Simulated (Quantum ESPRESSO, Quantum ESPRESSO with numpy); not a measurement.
## AlP: |S| of holes against n = N_ionised, fitted and tested on a withheld row

The database entry behind the starting cell differs from later determinations by our own check (0.1 to 0.3 % short, probably kX units), so it need not match the best structure at ambient conditions.

System: AlP, 1 Al and 1 P in the cell, space group F-43m. Cell as run: a = 3.854, b = 3.854, c = 3.854 Å, angles 60.0, 60.0, 60.0°, 2 atoms. From the study “What limits the mobility in AlP”.

Method: DFT LDA, scalar-relativistic, plane waves, GBRV ultrasoft pseudopotentials (Quantum ESPRESSO 7.5). Settings shared by all rows: cutoff 40 Ry, fixed occupations. The continuum model cannot tell whether a carrier traps itself on a few atoms, as holes do in many halides and oxides. Two models stand side by side: the polaron model dresses the carrier and counts polar modes alone, while the relaxation-time model keeps the bare mass and adds acoustic and impurity scattering, so their mobilities need not agree. Hellwarth's formula also reads low where kT is well under the phonon energy, by about 3kT/2ħω. These are closed-form models on parabolic, isotropic bands, good for trends.

Parabolic valleys; elastic rates added, polar scattering with in-scattering (Rode's ladder).

The table, with one value held back:

| n = N_ionised (cm⁻³) | \|S\| of holes (μV/K) |
| --- | --- |
| 1.000e15 | ? |
| 1.000e16 | 946 |
| 1.000e17 | 754 |
| 1.000e18 | 572 |
| 1.000e19 | 393 |
| 1.000e20 | 198 |

Q: Fit the rows given and predict the |S| of holes at n = N_ionised = 1.000e15 cm⁻³.

**Law.** For a non-degenerate semiconductor the Seebeck coefficient moves by (k/e) ln 10 = 198 μV/K for each decade of carriers, a straight line in log10 n. Only rows with |S| over 200 μV/K (a picked bound, near the onset of degeneracy) and past any maximum of |S| are used. In symbols, S = c0 + c1 log10 n, with |S| of holes in μV/K.

**Fit.** Least squares on 4 rows: the means are 17.5 for log10 n and 666.25 for the value; the sums about the means are Sxx = 5 and Sxy = -920.5. So c1 = Sxy/Sxx = -184.1 and c0 = 666.25 − c1 × 17.5 = 3888.

| n = N_ionised (cm⁻³) | log10 n | computed | fit | computed − fit |
| --- | --- | --- | --- | --- |
| 1.000e16 | 16 | 946 | 942.4 | 3.6 |
| 1.000e17 | 17 | 754 | 758.3 | -4.3 |
| 1.000e18 | 18 | 572 | 574.2 | -2.2 |
| 1.000e19 | 19 | 393 | 390.1 | 2.9 |

The slope is -184 μV/K a decade, 93 % of the non-degenerate 198.

**Prediction.** At n = N_ionised = 1.000e15 cm⁻³, log10 n = 15, so the law predicts 1126.5 μV/K. The computed value is 1143 μV/K, 16.5 above the prediction (1.5 % of it). The row lies beyond the fitted rows, so this is an extrapolation. The miss is 4.9 times the rms residual of the fit, 3.3.

So the prediction fails: the law follows the fitted rows but not this one.

Measured cost of this study's runs, whether or not they are used above (LDA, AlP, 2 atoms, cutoff 40 Ry), on shared hosts:

| program | run | k-mesh | dense mesh | hardware | runs | wall time |
| --- | --- | --- | --- | --- | --- | --- |
| Quantum ESPRESSO's pw.x | SCF | 6×6×6 | – | 4 MPI ranks of Intel Xeon Platinum 8488C (Sapphire Rapids) | 5 | 2.2 to 2.9 s each |
| Quantum ESPRESSO's pw.x | SCF | 8×8×8 | – | 4 MPI ranks of Intel Xeon Platinum 8488C (Sapphire Rapids) | 1 | 2.8 s |
| Quantum ESPRESSO's pw.x | states at fixed density | 20×20×20 | 20×20×20 | 4 MPI ranks of Intel Xeon Platinum 8488C (Sapphire Rapids) | 1 | 18 s |
| Quantum ESPRESSO's pw.x | bands at fixed density | – | – | 4 MPI ranks of Intel Xeon Platinum 8488C (Sapphire Rapids) | 8 | 1.7 to 7 s each |
| Quantum ESPRESSO's pw.x | relaxation of atoms | 6×6×6 | – | 4 MPI ranks of Intel Xeon Platinum 8488C (Sapphire Rapids) | 2 | 5.4 to 6 s each |
| Quantum ESPRESSO's ph.x | phonons by linear response | 8×8×8 | – | 4 MPI ranks of Intel Xeon Platinum 8488C (Sapphire Rapids) | 1 | 17 s |
| Quantum ESPRESSO's dynmat.x | zone-centre modes, IR and Raman | 8×8×8 | – | 1 thread of Intel Xeon Platinum 8488C (Sapphire Rapids) | 2 | 0.6 s each |

Each time is that of one step. Some steps read the files of earlier runs, which need not all be listed here.

[Hosts, paths, dates, database ids (printed as entryN), source tags and the programs' standing remarks are cut or masked in the printed files.]
